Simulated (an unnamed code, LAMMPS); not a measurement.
# Ionic liquid MMIM+ triflate with Li salt at 300 K (129 atoms): a short ab initio trajectory

How do the atoms of ionic liquid MMIM+ triflate with Li salt at 300 K (129 atoms) move, and what local order do they keep?

Program: the unnamed code. Level of theory: Kohn-Sham DFT, LDA, PAW (set soft_2), plane waves. Results are calculated unless marked as measured.

## Step 1: The structure

The cell holds 129 atoms: 31 C, 10 N, 45 H, 18 O, 6 S, 18 F and 1 Li. Cell: a = 11.596 Å, b = 11.596 Å, c = 11.596 Å, α = 90.0°, β = 90.0°, γ = 90.0°. 5 MMIM+, 6 triflate, 1 Li+ placed at random, at 1.48 g/cm³; overlaps pushed apart, then 10 ps at 700 K with Joung-Cheatham ions (J. Phys. Chem. B 112, 9020 (2008)); MMFF94 bonds, angles, torsions, charges and radii (Halgren, J. Comput. Chem. 17, 490 (1996)) in harmonic and 12-6 forms; charges of ions scaled by 0.8. Snapshot after 30 ps at 300 K and fixed volume.

Limits known from the start: The network of contacts between molecules at the start is that of the classical potential that made the cell. The functional has no dispersion term, which matters for the binding between molecules or layers, where LDA binds through overlap of densities alone. The density was typed from a rule of thumb and may lie off the real one at this temperature. Sampling is at Γ alone, for a cell whose shortest periodic width is 12 Å.

## Step 2: The classical run that made the cell

A classical potential supplies the starting structure, since it reaches far longer times than DFT.

This step: classical MD, Joung-Cheatham ions (J. Phys. Chem. B 112, 9020 (2008)); MMFF94 bonds, angles, torsions, charges and radii (Halgren, J. Comput. Chem. 17, 490 (1996)) in harmonic and 12-6 forms; charges of ions scaled by 0.8 (LAMMPS 22 Jul 2025 - Update 4).

in.lmp

```
# ionic liquid MMIM+ triflate with Li salt
units real
atom_style full
boundary p p p
bond_style harmonic
angle_style harmonic
dihedral_style opls
improper_style harmonic
special_bonds lj 0 0 0.5 coul 0 0 0.75
read_data data.lmp
neigh_modify delay 0 every 1 check yes one 4000
comm_modify cutoff 12.0
timestep 0.5
thermo_style custom step time temp pe press density
thermo_modify norm yes
# push overlapping molecules apart
pair_style soft 2.6
pair_coeff * * 0.0
variable a equal ramp(1,60)
fix ad all adapt 1 pair soft a * * v_a
velocity all create 700 209 mom yes dist gaussian
fix lim all nve/limit 0.03
fix lan all langevin 700 700 50 210 zero yes
thermo 1000
run 3000 post no
unfix ad
pair_style lj/cut/coul/long 9.0
pair_modify mix arithmetic tail yes
pair_coeff 1 1 0.0678 3.3680   # C
pair_coeff 2 2 0.0721 3.1460   # N
pair_coeff 3 3 0.0678 3.5860   # C
pair_coeff 4 4 0.0678 3.3270   # C
pair_coeff 5 5 0.0216 2.5400   # H
pair_coeff 6 6 0.0763 3.0960   # O
# [... 21 lines left out ...]
compute msd all msd com yes
thermo 7500
fix md all nvt temp 300 300 100
run 30000 post no
print "== T300: mean square displacement over the hold $(c_msd[4]:%.2f) A^2"
unfix md
uncompute msd
write_dump all custom T300.dump id type xs ys zs modify sort id
```

The run is started by

```console
lmp -in in.lmp -log none -nocite
```

Numbers of over 12 decimals in the logs are rounded to 6 here.

The program printed:

```text
LAMMPS (22 Jul 2025 - Update 4)
Reading data file ...
  orthogonal box = (0 0 0) to (11.59625 11.59625 11.59625)
  129 atoms
  orthogonal box = (0 0 0) to (11.59625 11.59625 11.59625)
  122 bonds
  207 angles
  154 dihedrals
  25 impropers
WARNING: Bond/angle/dihedral extent > half of periodic box length
   Step          Time           Temp          PotEng         Press         Density
         0   0              700            0.82901634    -16969.517      1.4769996
      1000   500            631.0574       2.0274367      23488.659      1.4769996
      2000   1000           620.1284       2.1564325      30447.529      1.4769996
[... 46 lines left out ...]
WARNING: Bond/angle/dihedral extent > half of periodic box length
   Step          Time           Temp          PotEng         Press         Density
[... 2 lines left out ...]
     30000   29000          267.37774      3.3941953     -8355.6963      1.4769996
     37500   36500          347.13439      3.2019186     -6629.5264      1.4769996
     45000   44000          324.29034      3.3934559      3299.7474      1.4769996
     47000   46000          311.02845      3.3254988      61.781306      1.4769996
WARNING: Bond/angle/dihedral extent > half of periodic box length
== T300: mean square displacement over the hold 3.41 A^2
```

The input also reads data.lmp (atoms, bonds and types; not printed here).

## Step 3: Single point at the start

A single point comes first, to see the forces before anything moves.

input.yaml

```yaml
crystal:
  lattice:
    - [11.59625, 0.0, 0.0]
    - [0.0, 11.59625, 0.0]
    - [0.0, 0.0, 11.59625]
  atoms:
    - { symbol: C, position: [0.68968, 0.82253, 0.68086] }
    - { symbol: "N", position: [0.77977, 0.8186, 0.77002] }
    - { symbol: C, position: [0.89737, 0.8178, 0.74296] }
    - { symbol: C, position: [0.9557, 0.80336, 0.84274] }
    - { symbol: "N", position: [0.87198, 0.8121, 0.92867] }
    - { symbol: C, position: [0.89854, 0.797, 0.05281] }
    - { symbol: C, position: [0.76481, 0.80639, 0.88215] }
    - { symbol: H, position: [0.70762, 0.7494, 0.62298] }
    - { symbol: H, position: [0.69517, 0.8966, 0.63348] }
    - { symbol: H, position: [0.60555, 0.80958, 0.70978] }
    - { symbol: H, position: [0.93396, 0.82123, 0.65794] }
    - { symbol: H, position: [0.04266, 0.79167, 0.8751] }
    - { symbol: H, position: [0.90838, 0.70932, 0.06261] }
    - { symbol: H, position: [0.82781, 0.83865, 0.09024] }
    - { symbol: H, position: [0.97543, 0.84275, 0.08904] }
    - { symbol: H, position: [0.68256, 0.80906, 0.92902] }
    - { symbol: C, position: [0.48715, 0.40768, 0.72098] }
    - { symbol: "N", position: [0.37193, 0.4481, 0.73802] }
    - { symbol: C, position: [0.33824, 0.56318, 0.74604] }
    - { symbol: C, position: [0.22745, 0.56044, 0.78495] }
    - { symbol: "N", position: [0.19274, 0.44712, 0.77924] }
    - { symbol: C, position: [0.07684, 0.41556, 0.80268] }
    - { symbol: C, position: [0.28659, 0.37888, 0.75981] }
    - { symbol: H, position: [0.49708, 0.33018, 0.76441] }
    - { symbol: H, position: [0.54639, 0.48043, 0.73851] }
    - { symbol: H, position: [0.49536, 0.37722, 0.63287] }
    - { symbol: H, position: [0.40652, 0.62134, 0.74081] }
    - { symbol: H, position: [0.16195, 0.62753, 0.79263] }
    - { symbol: H, position: [0.06811, 0.38853, 0.88549] }
    - { symbol: H, position: [0.05783, 0.34289, 0.74427] }
    - { symbol: H, position: [0.02117, 0.48229, 0.7688] }
    - { symbol: H, position: [0.28337, 0.2848, 0.76403] }
    [... 91 atom lines left out ...]
    - { symbol: O, position: [0.36019, 0.39869, 0.01878] }
    - { symbol: C, position: [0.37721, 0.22569, 0.15982] }
    - { symbol: F, position: [0.33707, 0.12158, 0.18212] }
    - { symbol: F, position: [0.34907, 0.29643, 0.24848] }
    - { symbol: F, position: [0.49182, 0.20908, 0.15808] }
    - { symbol: Li, position: [0.44565, 0.53657, 0.04637] }
kpoints:
  mp_grid: { grid: [1, 1, 1] }
hamiltonian:
  xc: lda
scf:
  occupations: { method: fixed }
output:
  forces: true
```

The run is started by

```console
dft run input.yaml --threads 4 --pin off --max-ram 8192MiB --backend cpu --events-out ev --progress --plain --runs-dir out
```

The program printed:

```text
Engine: dft, aarch64-unknown-linux-gnu
Pseudopotentials: kind: paw
Pseudopotential: C, paw, valence charge 4, recommended cutoff 420 eV (normal), C.paw
Pseudopotential: N, paw, valence charge 5, recommended cutoff 420 eV (normal), N.paw
Pseudopotential: H, paw, valence charge 1, recommended cutoff 420 eV (normal), H.paw
Pseudopotential: O, paw, valence charge 6, recommended cutoff 420 eV (normal), O.paw
Pseudopotential: S, paw, valence charge 6, recommended cutoff 420 eV (normal), S.paw
Pseudopotential: F, paw, valence charge 7, recommended cutoff 420 eV (normal), F.paw
Pseudopotential: Li, paw, valence charge 3, recommended cutoff 420 eV (normal), Li.paw
Functional definition: SPW92
  exchange = slater_x
  correlation = pw_c
Crystal: 129 atoms, lattice volume = 1559.383 Å³
Basis set: ecut = 420 eV, 30551 PW (Γ)
Bands: 375, of which v1, the nominal top of the filled ones, is band 246 counted from 1 (245 counted from 0)
Symmetry: 1 space group operations
Space group: P1 (ITA 1), of the structure as read, at distance tolerance 1.2e-4 Å
k-points: 1
Non-local potential: C, projectors of the file, l = 0: 2, l = 1: 2, l = 2: 1
Non-local potential: N, projectors of the file, l = 0: 2, l = 1: 2, l = 2: 1
Non-local potential: H, projectors of the file, l = 0: 2, l = 1: 1
Non-local potential: O, projectors of the file, l = 0: 2, l = 1: 2, l = 2: 1
Non-local potential: S, projectors of the file, l = 0: 2, l = 1: 2, l = 2: 2
Non-local potential: F, projectors of the file, l = 0: 2, l = 1: 2, l = 2: 1
Non-local potential: Li, projectors of the file, l = 0: 3, l = 1: 2, l = 2: 1
PAW form: soft (Blöchl's): semilocal exchange-correlation on the pseudo side does not see the compensation charge
PAW frozen core: C, regenerated for the run's functional, and the local potential with it (the file was generated under x = pbe(κ = 0.804, μ = 0.219515), c = pbe(β = 0.066725))
PAW frozen core: N, regenerated for the run's functional, and the local potential with it (the file was generated under x = pbe(κ = 0.804, μ = 0.219515), c = pbe(β = 0.066725))
PAW frozen core: O, regenerated for the run's functional, and the local potential with it (the file was generated under x = pbe(κ = 0.804, μ = 0.219515), c = pbe(β = 0.066725))
PAW frozen core: S, regenerated for the run's functional, and the local potential with it (the file was generated under x = pbe(κ = 0.804, μ = 0.219515), c = pbe(β = 0.066725))
PAW frozen core: F, regenerated for the run's functional, and the local potential with it (the file was generated under x = pbe(κ = 0.804, μ = 0.219515), c = pbe(β = 0.066725))
PAW one-centre angular grid: C, 110 points (default); XC on 64 Gauss nodes
PAW one-centre angular grid: N, 110 points (default); XC on 64 Gauss nodes
PAW one-centre angular grid: H, 110 points (default); XC on 64 Gauss nodes
PAW one-centre angular grid: O, 110 points (default); XC on 64 Gauss nodes
PAW one-centre angular grid: S, 110 points (default); XC on 64 Gauss nodes
PAW one-centre angular grid: F, 110 points (default); XC on 64 Gauss nodes
PAW one-centre angular grid: Li, 110 points (default); XC on 64 Gauss nodes
Initial density: superposition of atomic densities (neutral atoms: chi_scale 0, normalization atom), corrected by the library's trained network
Initial wavefunctions: pseudopotential atomic-orbital guess
Functional: x = slater, c = lda
SCF iter   1: F=—  HF=-41653.507934 eV  |F-HF|=—  |Δ(HF+E_count)|=         —  Δρ=1.04e-2  dr2=1.35e0  ethr=1.77e-3  ⟨swp⟩=4.0  Hψ=1257  notcnv=0  defer=124
preconditioner: auto → Resta (q_TF=auto, 2.251 Å⁻¹)  ε∞=2.7  [insulator: Δε(μ)=3.795 eV  Ē_g=15.535 eV  n_scr=304 (ndim 8)  ℏωp=20.0 eV  f_vac=0.274  ε∞_Penn≈2.7]
SCF iter   2: F=—  HF=-41653.115637 eV  |F-HF|=—  |Δ(HF+E_count)|=   3.92e-1  Δρ=4.15e-3  dr2=1.99e-1  ethr=2.74e-4  ⟨swp⟩=2.0  Hψ=563  notcnv=0  defer=127
SCF iter   3: F=—  HF=-41653.060569 eV  |F-HF|=—  |Δ(HF+E_count)|=   5.51e-2  Δρ=1.91e-3  dr2=5.97e-2  ethr=4.04e-5  ⟨swp⟩=2.0  Hψ=461  notcnv=0  defer=72
automatic band count: iteration 3 solves 320 bands in place of 375: the levels show a gap, and the empty bands left out lie too high to hold charge; the band table lists the bands solved (type scf.n_extra_bands for more)
SCF iter   4: F=—  HF=-41653.042211 eV  |F-HF|=—  |Δ(HF+E_count)|=   1.84e-2  Δρ=6.27e-4  dr2=7.93e-3  ethr=1.21e-5  ⟨swp⟩=2.0  Hψ=499  notcnv=0  defer=72
SCF iter   5: F=—  HF=-41653.040875 eV  |F-HF|=—  |Δ(HF+E_count)|=   1.34e-3  Δρ=3.59e-4  dr2=2.19e-3  ethr=1.61e-6  ⟨swp⟩=3.0  Hψ=552  notcnv=0  defer=72
SCF iter   6: F=—  HF=-41653.040536 eV  |F-HF|=—  |Δ(HF+E_count)|=   3.39e-4  Δρ=1.23e-4  dr2=3.06e-4  ethr=4.44e-7  ⟨swp⟩=3.0  Hψ=475  notcnv=0  defer=69
SCF iter   7: F=—  HF=-41653.040556 eV  |F-HF|=—  |Δ(HF+E_count)|=   1.94e-5  Δρ=4.68e-5  dr2=3.70e-5  ethr=6.22e-8  ⟨swp⟩=2.0  Hψ=474  notcnv=0  defer=69
SCF iter   8: F=—  HF=-41653.040616 eV  |F-HF|=—  |Δ(HF+E_count)|=   6.07e-5  Δρ=1.93e-5  dr2=5.78e-6  ethr=7.52e-9  ⟨swp⟩=2.0  Hψ=478  notcnv=0  defer=69
SCF iter   9: F=—  HF=-41653.040620 eV  |F-HF|=—  |Δ(HF+E_count)|=   3.09e-6  Δρ=6.93e-6  dr2=8.64e-7  ethr=1.17e-9  ⟨swp⟩=2.0  Hψ=474  notcnv=0  defer=69
SCF iter  10: F=—  HF=-41653.040620 eV  |F-HF|=—  |Δ(HF+E_count)|=   8.20e-7  Δρ=3.55e-6  dr2=2.03e-7  ethr=1.76e-10  ⟨swp⟩=2.0  Hψ=474  notcnv=0  defer=69
SCF iter  11: F=-41653.040621 eV  HF=-41653.040620 eV  |F-HF|=3.32e-8  |Δ(HF+E_count)|=   1.05e-7  Δρ=1.32e-6  dr2=2.94e-8  ethr=2.03e-11  ⟨swp⟩=5.0  Hψ=1017  notcnv=0
SCF 1 converged in 11 iterations: F = -41653.040621 eV  dr2 = 2.94e-8
  greatest PAW one-centre occupation: 1.000 electrons in one spin orbital (limit 2), on the Li atom at site 128 (counted from 0), in its partial waves of l = 0
SCF converged after 11 iterations
Free energy (F): -41653.040621 eV
Harris-Foulkes:  -41653.040620 eV  (|F-HF|=3.32e-8)
Internal energy: -41653.040621 eV  (E = F + TS)
E sigma→0 (E₀):  -41653.040621 eV
Fermi energy:    0.306241 eV
--- Per-component energies (eV) ---
  E_band       = -4457.436270
  E_kinetic    = 12277.129419
  E_local      = -47319.182663  (includes V_loc(G=0)·N_el)
  E_nonlocal   = 3813.197560
  E_hartree    = 18124.754079
  E_xc         = -5711.863686
  E_vxc        = -7082.542505  (∫ρ·V_xc dr)
  E_paw        = -13518.392102  (= ΣΔE_a)
  E_vpaw       = -2395.572504  (= ΣTr[D̂ρ^β])
  E_aug_tail   = 0.023542  (compensation charges beyond the density's cutoff)
  E_ewald      = -9326.157321
  E_core_change = 7.450551  (= ΣΔE_core)
  E_smearing   = -0.000000  (= −TS)
  E_closure    = -0.000000  (closes the sum)
  Σ components = -41653.040621   (vs F -41653.040621, Δ=0.00e0)
--- Forces (eV/Å), atoms counted from 1 ---
  atom   1  C      2.34862747    -2.80135570     0.81618968
  atom   2  N      0.00794291    -0.13427250    -1.78066422
  atom   3  C     -0.60915672    -0.54996892     0.38670929
  atom   4  C     -1.72317758     0.98645392     1.68320316
  atom   5  N      0.57112835    -1.40599879     0.39908343
  atom   6  C      0.79958670     2.45632501    -2.02782729
  atom   7  C      1.50815026     1.35534266     0.77163231
  atom   8  H      0.00154026    -0.01584331    -0.15922959
  atom   9  H      0.28396353     2.69605109    -1.50415019
  atom  10  H     -1.83528578    -0.08383799     1.25214082
  atom  11  H     -0.16385999     0.14282347    -0.69552823
  atom  12  H      0.60187417     0.27078153    -0.58225486
  atom  13  H     -0.06921266    -2.50813565     0.96761442
  atom  14  H     -1.54824765     0.17325241     1.53571990
[...]
atom 128  F     -0.06014049     0.99800579     0.10931430
  atom 129  Li    -0.32066987    -0.29047308    -0.21427450
  max |Σ_I F_I| component: 3.24e-4 eV/Å
```

Run time: 10 s. Hardware: 4 threads of Arm Neoverse V2, shared host; peak memory 1.7 GiB; 39 s of CPU time.

The run gave:

```
free energy            : -41653.0406 eV
free energy per atom   : -322.8918 eV/atom
SCF cycles             : 11
r.m.s. force component : 1.073 eV/Å
longest force          : 3.878 eV/Å
Fermi energy           : 0.3062 eV
```

The r.m.s. force component of 1.1 eV/Å sets the starting point.

Neighbours are counted within 1.34 Å (H-C), 1.77 Å (C-C), 1.62 Å (C-F), 1.79 Å (C-N), 2.21 Å (C-S), 1.88 Å (O-S), 2.27 Å (O-Li).

Length of the force by element and coordination:

```tsv
element	coordination	atoms	mean length of the force (eV/Å)	spread	least	most
C	all	31	2.35	0.834	0.851	3.88
C	3	15	1.91	0.601	0.851	2.82
C	4	16	2.76	0.810	1.38	3.88
F	all	18	1.84	0.633	0.917	2.86
H	all	45	1.08	0.865	0.146	3.43
Li	all	1	0.483	0	0.483	0.483
N	all	10	1.65	0.629	0.692	2.73
O	all	18	1.31	0.556	0.633	2.41
O	1	15	1.30	0.591	0.633	2.41
O	2	3	1.34	0.332	1.05	1.80
S	all	6	2.23	0.517	1.60	2.93
```

(Continued in part 2 of 3.)

[Logs are printed without paths, hosts, clocks, repeated set-up lines and the standing remarks that a program may print on its own settings, such as how far it seeks lower states.]

[Hosts, paths, dates, database ids (printed as entryN), source tags and the programs' standing remarks are cut or masked in the printed files.]

[The MMFF94 radii named for the starting cell were scaled by 0.96; in molecules described by MMFF94, hydrogen bound to N, O or S took a small fixed 12-6 site in their place.]
